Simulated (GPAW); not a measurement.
An input for GPAW 26.7.0 (TiO2 (Rutile)):

```python
import json
import numpy as np
from gpaw.mpi import world
from gpaw.response.g0w0 import G0W0

gw = G0W0('full.gpw',
    filename='gw',
    kpts=[0],
    bands=(22, 26),
    ecut=65,
    nbands=74,
    integrate_gamma='WS',
    frequencies={'type': 'nonlinear', 'domega0': 0.3, 'omega2': 30.0},
    eta=0.3,
    nblocksmax=True)
gw.calculate()
res = {mode: {k: v for k, v in r.items() if k != 'sigma_eskwn'}
       for mode, r in gw.all_results.items()}

if world.rank == 0:
    with open('result.json', 'w') as f:
        json.dump(res, f, default=lambda x: x.tolist())
```

```sh
mpirun -n 4 gpaw python run.py
```

The stored states that it reads are on a 2×2×4 mesh. The structure is tetragonal, space group P4_2/mnm (No. 136). The conventional cell has a = 4.592 Å, b = 4.592 Å, c = 2.957 Å, α = 90.00°, β = 90.00°, γ = 90.00°. Nearest to Ti lie 6 O at 1.95 to 1.98 Å. Nearest to O lie 3 Ti at 1.95 to 1.98 Å. Farther neighbours and most contacts between anions are not listed.

Q: How long will it take on 4 MPI ranks of Arm Neoverse V2, shared host, and how much memory?

It took 15 s; on shared hardware allow 7.7 s to 31 s. Peak host memory was 1.1 GiB.

The screening grows as filled bands × empty bands × pairs of k points, times the square of the screening basis for the matrix.

[Paths, hosts, dates, memory and timing lines, banners, echoed tables and standing remarks are left out of the program output.]

[Logs are printed without paths, hosts, clocks, repeated set-up lines and the standing remarks that a program may print on its own settings, such as how far it seeks lower states.]

[Runs of the session that timed out or met a known fault of the program may be left out.]

[Hosts, paths, dates, database ids (printed as entryN), source tags and the programs' standing remarks are cut or masked in the printed files.]
